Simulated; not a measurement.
# I_O in MgO (Fm-3m), charge −1, part 2 of 2

One charge state (−1) of a substitutional impurity in MgO (Fm-3m), run in a cell of 54 host atoms with 1 O taken out and 1 I put in.

Plane-wave PAW DFT, r2SCAN; relaxation and single points of a defect supercell at fixed charge in a uniform background.

So far: The structure; Geometry, r2SCAN.

### Step 3. Single point on the relaxed structure

Level of this step: plane-wave PAW DFT, r2SCAN; single point of a charged defect supercell on the structure relaxed with r2SCAN; PAW set soft_1.

Defect states can disperse in a cell of this size, so the energy is taken again at a 2×2×2 shifted mesh, on the relaxed structure. This run also reports how far each state near the gap is spread.

The sampling is now a 2×2×2 shifted mesh.

Input file qm1.point/input.yaml:

```yaml
crystal:
  checkpoint: "../qm1.relax.run"
  host: checkpoint
total_charge: -1
basis:
  ecutwfc: 500
  xc_grid: 2
hamiltonian:
  xc: r2scan
  pseudopotentials: { kind: paw, paw: { folder: soft_1 } }
kpoints:
  mp_grid: { grid: [2, 2, 2], shift: [0.5, 0.5, 0.5] }
scf:
  occupations: { method: fermi_dirac, width: 0.01 }
  max_iter: 60
output:
  forces: true
  eigenvalues: true
  charged_corrections:
    epsilon: 3.24
    static_epsilon: 10.37
    defect_position: [0.5, 0.5, 0.5]
  eigenstates: { localisation: true }
  populations: true
  band_densities: [{ bands: [v1, v1] }, { bands: [c1, c1] }]
  write_density: true
  write_potential: true
  volumetric_format: npy
  elf: true
checkpoint:
  read: "../qm1.relax.run"
  write: "../qm1.point.run"
  compress: false
  write_wavefunctions: false
  write_every: 100000
```

Run with:

```console
dft run input.yaml --threads 4 --pin off --max-ram 7536MiB --backend cpu --events-out ev --progress --plain --runs-dir out
```

Numbers of over 12 decimals in the logs are rounded to 6 here.

The program printed:

```text
[...]
Warning: the atoms were moved onto the symmetric positions of the space group found under crystal.symmetry.tolerance 1.0e-5 (fractional; [...]
Warning: checkpoint.read: the run can stay near the saved state's solution: 46 site(s) moved relative to the saved geometry (max |Δs| = 6.217e-6 fractional); [...]
crystal.checkpoint: the structure is that of <dir>, a `relax` run, at its step 6: its result, under r2scan at a charge of -1 e; 54 atoms read, 0 with a starting moment; crystal.structure_sha256 for this input is
[...]
Crystal: 54 atoms, lattice volume = 502.776 Å³
Basis set: ecut = 500 eV, 12675 PW (Γ), exchange–correlation on 144×144×144 points (8 copies of the dense FFT grid, shifted against one another)
Bands: 276, of which v1, the nominal top of the filled ones, is band 222 counted from 1 (221 counted from 0)
Symmetry: 2 space group operations
[...]
k-points: 3 of 8 (time reversal used)
[...]
SCF iter   6: F=-74385.207012 eV  HF=-74385.207012 eV  |F-HF|=2.04e-10  |Δ(HF+E_count)|=   3.59e-7  Δρ=4.28e-6  dr2=6.09e-8  dr2_τ=6.81e-9  ethr=2.25e-11  ⟨swp⟩=14.0  Hψ=6515  notcnv=0
SCF 1 converged in 6 iterations: F = -74385.207012 eV  dr2 = 6.09e-8
[...]
SCF converged after 6 iterations
Free energy (F): -74385.207012 eV
[...]
Internal energy: -74385.207012 eV  (E = F + TS)
E sigma→0 (E₀):  -74385.207012 eV
Fermi energy:    15.798900 eV
[...]
--- Forces (eV/Å), atoms counted from 1 ---
  atom   1  Mg     0.00067538     0.00067538    -0.00003229
  atom   2  O      0.00444185     0.00444185     0.00452120
  [... 7 atoms left out ...]
  atom  10  O      0.00748399    -0.00363154    -0.00352022
  [... 11 atoms left out ...]
  atom  22  O     -0.00363154     0.00748399    -0.00352022
  [... 3 atoms left out ...]
  atom  26  O     -0.00376616    -0.00376616     0.00668706
  [... 1 atom left out ...]
  atom  28  I      0.00019113     0.00019113     0.00059198
  atom  29  Mg     0.00077447     0.00077447     0.01178798
  [... 3 atoms left out ...]
  atom  33  Mg     0.00034626     0.01277544     0.00048005
  [... 1 atom left out ...]
  atom  35  Mg    -0.01138935     0.00070282     0.00011471
  [... 9 atoms left out ...]
  atom  45  Mg     0.01277544     0.00034626     0.00048005
  [... 1 atom left out ...]
  atom  47  Mg     0.00070282    -0.01138935     0.00011471
  [... 3 atoms left out ...]
  atom  51  Mg     0.00031032     0.00031032    -0.01179742
  [... 3 atoms left out ...]
  max |Σ_I F_I| component: 3.29e-2 eV/Å
--- Charged-cell corrections in eV (Makov–Payne, q = -1.000 e, ε = 3.240 of the electrons, 10.370 with the ions) ---
[...]
E_corr1          = +0.807157  (monopole, q²α_M/2εL)
  F Makov-Payne    = n/a  (the rows are of the electrons' constant alone; dft place-levels tells what screens the charge)
[...]
--- Band table (eV) ---
[...]
[... further k-points left out ...]
--- Löwdin populations: 54 sites ---
  site symbol       q [e]
     0     Mg      8.4416
     1      O      7.4434
  [... 7 atoms left out ...]
     9      O      7.4430
  [... 11 atoms left out ...]
    21      O      7.4430
  [... 3 atoms left out ...]
    25      O      7.4430
  [... 1 atom left out ...]
    27      I     17.5639
    28     Mg      8.4789
  [... 3 atoms left out ...]
    32     Mg      8.4789
  [... 1 atom left out ...]
    34     Mg      8.4789
  [... 9 atoms left out ...]
    44     Mg      8.4789
  [... 1 atom left out ...]
    46     Mg      8.4789
  [... 3 atoms left out ...]
    50     Mg      8.4789
  [... 3 atoms left out ...]
  spilling = 0.008761 (of n_electrons = 444.000000)
--- Band densities, each state counted as filled ---
  window                                       electrons  max residual (eV)  cut levels
  bands: [v1, v1]                               2.000000             2.7e-9           0
  bands: [c1, c1]                               2.000000             1.7e-4           0
```

It took 54 s on 4 threads of Arm Neoverse V1, shared host; peak memory 2.8 GiB; 3.6 min of CPU time.

Reading the cycles: dr2 is the Hartree energy of the density residual (eV), the measure of convergence; HF is the Harris–Foulkes estimate of the energy, which meets the free energy F at convergence.

Under r2SCAN at a 2×2×2 shifted mesh the largest force component on this structure is 0.04 eV/Å.

From eigenstates.tsv, first k-point; energies on the run's zero. The participation number counts the atoms that a state is spread over, of 54; bands count from 0.

| spin | band | energy (eV) | occupation | participation | largest share on | share |
| --- | --- | --- | --- | --- | --- | --- |
| both | 216 | 8.140 | 2.00 | 23.2 | O8 | 0.07 |
| both | 217 | 8.140 | 2.00 | 23.2 | O52 | 0.07 |
| both | 218 | 8.446 | 2.00 | 8.9 | I28 | 0.23 |
| both | 219 | 8.785 | 2.00 | 9.2 | I28 | 0.21 |
| both | 220 | 8.785 | 2.00 | 9.2 | I28 | 0.21 |
| both | 221 | 14.578 | 2.00 | 53.2 | O6 | 0.02 |
| both | 222 | 16.329 | 0.00 | 50.9 | I28 | 0.04 |
| both | 223 | 16.726 | 0.00 | 43.6 | I28 | 0.05 |
| both | 224 | 16.728 | 0.00 | 29.4 | I28 | 0.11 |
| both | 225 | 16.728 | 0.00 | 29.4 | I28 | 0.11 |
| both | 226 | 16.958 | 0.00 | 14.5 | I28 | 0.16 |

Under r2SCAN at the first k-point of a 2×2×2 shifted mesh, the highest filled state is spread over 53 of 54 atoms, and the lowest empty one, 1.75 eV above it, is spread over 51 of 54 atoms.

Löwdin populations of the atoms near the centre, and their excess over far atoms of the same element, which can also hold differences between inequivalent host sites (the log counts sites from 0):

| atom | distance from the centre (Å) | electrons | excess |
| --- | --- | --- | --- |
| I28 | 0.01 | 17.564 | - |
| Mg45 | 2.42 | 8.479 | -0.002 |
| Mg33 | 2.42 | 8.479 | -0.002 |
| Mg29 | 2.42 | 8.479 | -0.002 |
| Mg51 | 2.43 | 8.479 | -0.002 |
| Mg47 | 2.43 | 8.479 | -0.002 |
| Mg35 | 2.43 | 8.479 | -0.002 |
| O26 | 3.00 | 7.443 | -0.004 |

Smooth density of the highest filled band in the ac plane at fractional y = 0.500, through the centre, with atoms of O and I within 0.45 Å of it.

Values in units of 1e-2 Å⁻³, 13 rows by 16 columns, each cell a mean:
```
0.1 0.1 0.2 0.4 0.6 0.4 0.1 0.2 0.1 0.2 0.3 0.2 0.2 0.2 0.3 0.3
0.2 0.9 3.4 0.9 0.3 0.4 0.2 2.4 2.5 0.2 0.3 0.2 1.5 2.9 0.5 0.3
0.5 0.3 1.5 1.3 0.1 0.2 0.2 0.7 2.2 0.6 0.3 0.4 0.5 3.0 1.6 0.2
0.5 0.6 0.3 0.1 0.0 0.1 0.1 0.0 0.1 0.1 0.3 0.6 0.5 0.2 0.2 0.2
0.3 0.3 0.3 0.2 0.1 0.0 0.1 0.1 0.0 0.1 0.2 0.3 0.3 0.3 0.3 0.3
0.1 0.6 1.4 0.2 0.1 0.0 0.3 0.2 0.2 0.1 0.1 0.1 0.7 1.3 0.3 0.2
0.1 0.5 3.6 1.9 0.1 0.0 0.1 0.2 0.1 0.2 0.1 0.0 0.5 3.5 2.0 0.1
0.2 0.2 0.3 0.5 0.1 0.1 0.1 0.1 0.2 0.3 0.1 0.1 0.1 0.3 0.5 0.1
0.3 0.3 0.3 0.4 0.4 0.3 0.2 0.0 0.0 0.1 0.0 0.1 0.2 0.3 0.4 0.4
0.3 0.2 0.6 0.3 0.6 0.4 0.1 0.3 0.1 0.1 0.1 0.0 0.2 0.3 0.4 0.6
0.3 0.6 4.0 2.2 0.2 0.4 0.2 2.5 2.6 0.3 0.3 0.2 0.7 3.1 1.1 0.3
0.3 0.2 0.9 1.6 0.2 0.3 0.2 0.6 2.1 0.5 0.3 0.5 0.3 1.5 1.5 0.1
0.2 0.3 0.3 0.3 0.3 0.3 0.3 0.1 0.1 0.1 0.3 0.5 0.5 0.3 0.1 0.1
```
Columns run along a (8.9 Å), rows up along c (8.9 Å). Atoms in or near the plane, at fractional coordinates: O at (0.17, 0.17), O at (0.16, 0.50), O at (0.16, 0.84), O at (0.50, 0.16), I at (0.50, 0.50), O at (0.50, 0.84), O at (0.84, 0.16), O at (0.84, 0.50), O at (0.83, 0.83).

Smooth density of the lowest empty band in the ac plane at fractional y = 0.500, through the centre, with atoms of O and I within 0.45 Å of it.

Ten steps, logarithmic in the rise over the least value, from '0' (0.001 Å⁻³) to '9' (0.056 Å⁻³), each cell a mean:
```
3101244543101234443223333
2024324442144124431232233
2158852442378723422687323
3169973232279961332699723
4337873133147861342489732
4433541022202431344246522
4543100122221102455431113
4444322233223333444443334
4322332232234444433223444
3123212222234544321242234
2058731223333354320487413
2069961134433244321489722
3237973134542333321268841
3323652134454322222125521
4442111234444322222221113
4443344444333322332233444
4322345543222222221123455
4123324543011012210122344
3157852442366412310477434
3258984242389841331699723
3237985133169961343489841
3322553134215651344246620
3332111244420002445421001
3333334444332223444433223
```
Columns run along a (8.9 Å), rows up along c (8.9 Å). Atoms in or near the plane, at fractional coordinates: O at (0.17, 0.17), O at (0.16, 0.50), O at (0.16, 0.84), O at (0.50, 0.16), I at (0.50, 0.50), O at (0.50, 0.84), O at (0.84, 0.16), O at (0.84, 0.50), O at (0.83, 0.83).

Valence density in the ac plane at fractional y = 0.500, through the centre, with atoms of O and I within 0.45 Å of it. It is the smooth field of the valence electrons, not physical close to the nuclei.

Ten steps, logarithmic in the rise over the least value, from '_' (0 e/Å³) to '@' (13 e/Å³), each cell a mean:
```
__..::::..________..::::..________....::....______
..--==++==::______::==++==--..____..--====--..____
..--**####++::____::==####**--..__..==**##**==..__
__::++%%%%##==..__..==##%%%%++::__..--**%%%%**--..
__..--**%%##++::____::++##%%**--..__::==##%%##==..
____..--++++==::______::==++++--..____::==**++==::
______..::--::..______....::--::..______..::--::..
______________................______________....__
__..::::..______..::------::..______..::....______
..::====--::____::--++**++==::..__..--====--..____
..--++####==::..::--**%%@@##==::....--**##**==::__
__::++%%%%##==....--++@@@@@@##--::..--**%%%%**--..
__..==**%%##++::..::==##@@@@%%==::....==##%%##==::
____..--++**==::____::==**####==--..__..==++++==::
______..::----..____..::--====--::..____..::--::..
__________....__________..::::::....________....__
__..::::..________..............__....::..________
..::======::______::--====::..____..--====--..____
..--++####++::____::==**##++--____..--**##**==..__
__::++##%%##==..__..==##%%##++::__..--**%%%%**--..
__..--**%%##++::____--**%%%%**--..__..==##%%##==::
____..--++**==::____..--++**++--..____::==****==::
______..::----::______..::----::..______..------..
__________....____________......____________....__
```
Columns run along a (8.9 Å), rows up along c (8.9 Å). Atoms in or near the plane, at fractional coordinates: O at (0.17, 0.17), O at (0.16, 0.50), O at (0.16, 0.84), O at (0.50, 0.16), I at (0.50, 0.50), O at (0.50, 0.84), O at (0.84, 0.16), O at (0.84, 0.50), O at (0.83, 0.83).

### Step 4. Outcome

```yaml
charge: −1
total_moment: none, the run has no spin polarisation
energy_gained_in_the_first_finished_relaxation_of_this_state_as_set_up: 9.96 eV, from the randomly displaced start
largest_displacement_from_the_ideal_sites: 0.32 Å
neighbours_of_i28: Mg 2.42, Mg 2.42, Mg 2.42, Mg 2.42, Mg 2.42, Mg 2.42 Å
move_of_i28_off_its_site: 0.00 Å
highest_filled_state_at_the_first_k_point: spread over 53 of 54 atoms
lowest_empty_state_at_the_first_k_point: 1.75 eV above it, spread over 51 of 54 atoms
```

**Reading.** At charge −1 the cell relaxes by 9.96 eV from its start (a figure that depends in part on that start) in its first finished relaxation; after the last one (r2SCAN) atoms stand up to 0.32 Å from the ideal sites; at the first k-point the highest filled state is spread over 53 of 54 atoms and the lowest empty one lies 1.75 eV above it. The energy fell by 9.955 eV from the randomly displaced start; against the sites as typed, Mg45 ends farthest off, by 0.32 Å, once the mean shift is taken out. Keep in mind: the images are only 8.9 Å apart; r2SCAN makes the gap too small and tends to spread out bound carriers; spin–orbit coupling, which can matter with heavy atoms, is left out.

[Logs are printed without paths, hosts, clocks, repeated set-up lines and the standing remarks that a program may print on its own settings, such as how far it seeks lower states.]

[Hosts, paths, dates, database ids (printed as entryN), source tags and the programs' standing remarks are cut or masked in the printed files.]

[A defect's name tells the site on which it was built; relaxed atoms can leave that site.]

[For some hosts the program warned that the k-mesh of the response run may be too coarse for force constants and the static dielectric constant; such warnings are not shown here.]
